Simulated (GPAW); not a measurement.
# A GW run on ZnS2 (Pa-3) in GPAW, with inputs changed

What do changed inputs do to GW on ZnS2 (Pa-3)?

Main program and level: GPAW 26.7.0; LDA and many-body steps on it, plane waves.

## Step 1: The starting structure

Symmetry: Pa-3, No. 205, cubic system. Conventional cell: a = 5.945 Å, b = 5.945 Å, c = 5.945 Å, α = 90.00°, β = 90.00°, γ = 90.00°. Zn has 6 S at 2.52 Å nearest. Nearest to S lie 1 S at 2.06 Å and 3 Zn at 2.52 Å. Farther neighbours and most contacts between anions are not listed.

Structure file:

```cif
data_structure
_symmetry_space_group_name_H-M 'Pa-3'
_symmetry_Int_Tables_number 205
_cell_length_a 5.9454
_cell_length_b 5.9454
_cell_length_c 5.9454
_cell_angle_alpha 90.000
_cell_angle_beta 90.000
_cell_angle_gamma 90.000
_cell_volume 210.16
loop_
_atom_site_label
_atom_site_type_symbol
_atom_site_symmetry_multiplicity
_atom_site_Wyckoff_symbol
_atom_site_fract_x
_atom_site_fract_y
_atom_site_fract_z
_atom_site_occupancy
Zn1 Zn 4 a 0.50000 0.50000 0.00000 1
S1 S 8 c 0.10025 0.89975 0.39975 1
```

The cell and positions are those that the Materials Project relaxed with its own functionals (PBE, PBE+U or r2SCAN), kept fixed.

## Step 2: Base

This step: GPAW 26.7.0; G0W0 on LDA, plane waves, PAW.

Now the one-shot GW correction: screening in the RPA, then the self-energy of the levels asked for.

Contents of run.py:

```python
import json
import numpy as np
from gpaw.mpi import world
from gpaw.response.g0w0 import G0W0

gw = G0W0('full.gpw',
    filename='gw',
    kpts=[0],
    bands=(46, 50),
    ecut=39,
    nbands=116,
    integrate_gamma='WS',
    ppa=True)
gw.calculate()
res = {mode: {k: v for k, v in r.items() if k != 'sigma_eskwn'}
       for mode, r in gw.all_results.items()}

if world.rank == 0:
    with open('result.json', 'w') as f:
        json.dump(res, f, default=lambda x: x.tolist())
```

Command:

```bash
mpirun -n 8 gpaw python run.py
```

Numbers of over 12 decimals in the logs are rounded to 6 here.

What it wrote:

```text
Using integrator: PointIntegrator
FrequencyGridDescriptor(from 0.000+0.000j to 0.000+27.211j eV, 2 points)
Nonperiodic BCs:  [False False False]
Using integrator: PointIntegrator
FrequencyGridDescriptor(from 0.000+0.000j to 0.000+27.211j eV, 2 points)
Nonperiodic BCs:  [False False False]
  ___  _ _ _
 |   || | | |
 | | || | | |
 |__ ||_____|
 |___|

BZ k-points: Symmetries present (total): 6

  [... matrices ...]
8 k-points: 2 x 2 x 2 Monkhorst-Pack grid + [1/4,1/4,1/4]
4 k-points in the irreducible part of the Brillouin zone
       k-points in crystal coordinates                weights
   0:     0.00000000    0.00000000    0.00000000          1/8
   1:     0.50000000    0.00000000    0.00000000          3/8
   2:     0.50000000    0.50000000    0.00000000          3/8
   3:     0.50000000    0.50000000    0.50000000          1/8

Distributing spins, k-points and bands (1 x 1 x 4) over 8 processes
Number of blocks: 1

Quasi particle states:
k-points (IBZ indices): [0]
Band range: (46, 50)
  [... matrices ...]
Computational parameters:
Plane wave cut-off: 39 eV
Number of bands: 116
Coulomb cutoff: None
Broadening: 0.1 eV

fxc modes: GW
Kernel: RPA
Using Godby-Needs plasmon-pole approximation:
  Fitting energy: i*E0, E0 = 1.000 Hartree
Summing all q:

Calculating screened Coulomb potential
No Coulomb truncation
FrequencyGridDescriptor(from 0.000+0.000j to 0.000+27.211j eV, 2 points)
Removing empty qpoint cache files...

Calculating chi0 body with:
    Ground state adapter containing:
    Number of spins: 1
    Number of kpoints: 8
    Number of irreducible kpoints: 4
    Number of completely occupied states: 48
    Number of partially occupied states: 48
    Occupied states memory: 31.402587890625 M / cpu

    Linear response parametrization:
    q_c: [0.0, 0.0, 0.0]
    Number of frequency points: 2
    Planewave cutoff: 39.0
    Number of bands: 116
    Number of planewaves: 123
    Broadening (eta): 1e-06
    comm.size: 8
    kncomm.size: 8
    blockcomm.size: 1

    Memory estimate of potentially large arrays:
        chi0_wGG: 0.461700 M / cpu
Integrating chi0 body.

Symmetries of q_c:
    Direct symmetries (Uq -> q): 6
    Indirect symmetries (TUq -> q): 0
In total 6 allowed symmetries.

  [... matrices ...]
4 groups of equivalent kpoints. 50.0% reduction.

Integral kind: response function
Integrating chi0 head and wings.

Symmetries of q_c:
    Direct symmetries (Uq -> q): 6
    Indirect symmetries (TUq -> q): 0
In total 6 allowed symmetries.

  [... matrices ...]
4 groups of equivalent kpoints. 50.0% reduction.

Integral kind: response function wings

Calculating chi0 body with:
    Ground state adapter containing:
    Number of spins: 1
    Number of kpoints: 8
    Number of irreducible kpoints: 4
    Number of completely occupied states: 48
    Number of partially occupied states: 48
    Occupied states memory: 31.402587890625 M / cpu

    Linear response parametrization:
[... the further q-points ...]

Results:
f:      Occupation numbers
eps:     KS-eigenvalues [eV]
vxc:     KS vxc [eV]
exx:     Exact exchange [eV]
sigma:   Self-energies [eV]
dsigma:  Self-energy derivatives
Z:       Renormalization factors
qp:      QP-energies [eV]

k-point 0 (0): (0.000, 0.000, 0.000)                GW
band       f     eps     vxc     exx   sigma  dsigma       Z      qp
                                                                   GW
  46   1.000   6.141 -19.078 -21.696   2.863  -0.261   0.793   6.336
  47   1.000   6.141 -19.078 -21.696   2.863  -0.261   0.793   6.336
  48   0.000   7.781 -13.874  -8.747  -3.306  -0.255   0.797   9.232
  49   0.000   8.284 -16.207 -10.854  -3.137  -0.242   0.805  10.069
```

Wall time 21 s (8 MPI ranks of Arm Neoverse V1, shared host); peak memory 3 GiB.

Numbers from this step:

| Quantity | Value |
| --- | --- |
| G0W0 gap on the points computed | 2.896 eV |
| least direct G0W0 gap on the computed points | 2.896 eV |
| Z at the valence top | 0.7932 |
| Z at the conduction bottom | 0.7971 |
| starting gap on the mesh | 1.640 eV |
| k of the valence top | 0, 0, 0 |
| k of the conduction bottom | 0, 0, 0 |

The gap on the mesh goes from 1.64 eV to 2.90 eV, a correction of +1.26 eV.

## Step 3: Point outside the list

Edit run.py of step 2 so:

```diff
@@ -7,6 +7,6 @@
     filename='gw',
-    kpts=[0],
+    kpts=[9],
     bands=(46, 50),
-    ecut=39,
-    nbands=116,
+    ecut=52,
+    nbands=178,
     integrate_gamma='WS',
```

Command:

```bash
mpirun -n 8 gpaw python run.py
```

What it wrote:

```text
Using integrator: PointIntegrator
FrequencyGridDescriptor(from 0.000+0.000j to 0.000+27.211j eV, 2 points)
Nonperiodic BCs:  [False False False]
Using integrator: PointIntegrator
FrequencyGridDescriptor(from 0.000+0.000j to 0.000+27.211j eV, 2 points)
Nonperiodic BCs:  [False False False]
  ___  _ _ _
 |   || | | |
 | | || | | |
 |__ ||_____|
 |___|

--- the script ended with ---
IndexError: index 9 is out of bounds for axis 0 with size 4
```

Run time: 12 s. Hardware: 8 MPI ranks; peak memory 1.3 GiB.

The run stopped with an error after 12 s.

The program's words: IndexError: index 9 is out of bounds for axis 0 with size 4

The fault put into this input: point outside the list.

## Step 4: Side by side

Times are wall times on 8 MPI ranks of Arm Neoverse V1, shared host, good to a factor of about two.

```tsv
run	mesh	bands	screening cutoff (eV)	DFT gap (eV)	gap on the mesh (eV)	direct (eV)	time
base	2×2×2	116	39	1.640	2.896	2.896	21 s
```

## Step 5: What came out

```json
{"base": "2.896 eV", "known limits": "not at the basis limit; coarse k mesh"}
```

In words: Bands and cutoff are finite, so the gap is not at the basis limit. The miss can reach some tenths of an eV and take either sign; the mesh is an error of its own. These stock PAW sets were not made for GW. In the G0W0 run levels were corrected at 1 k point alone, so a gap called «on the mesh» is the least over those, and an edge elsewhere would be missed. A denser mesh or path gives a starting gap of 1.26 eV: the GW mesh misses a band edge, so its gaps are not the fundamental one. The 2×2×2 mesh is coarse for this cell, which bears on the long-range parts of exchange and screening. Mesh or cutoff lie under what a gap needs, so these runs test behaviour and cost; their gaps are not to be quoted.

[Paths, hosts, dates, memory and timing lines, banners, echoed tables and standing remarks are left out of the program output.]

[Logs are printed without paths, hosts, clocks, repeated set-up lines and the standing remarks that a program may print on its own settings, such as how far it seeks lower states.]

[Runs of the session that timed out or met a known fault of the program may be left out.]

[Hosts, paths, dates, database ids (printed as entryN), source tags and the programs' standing remarks are cut or masked in the printed files.]
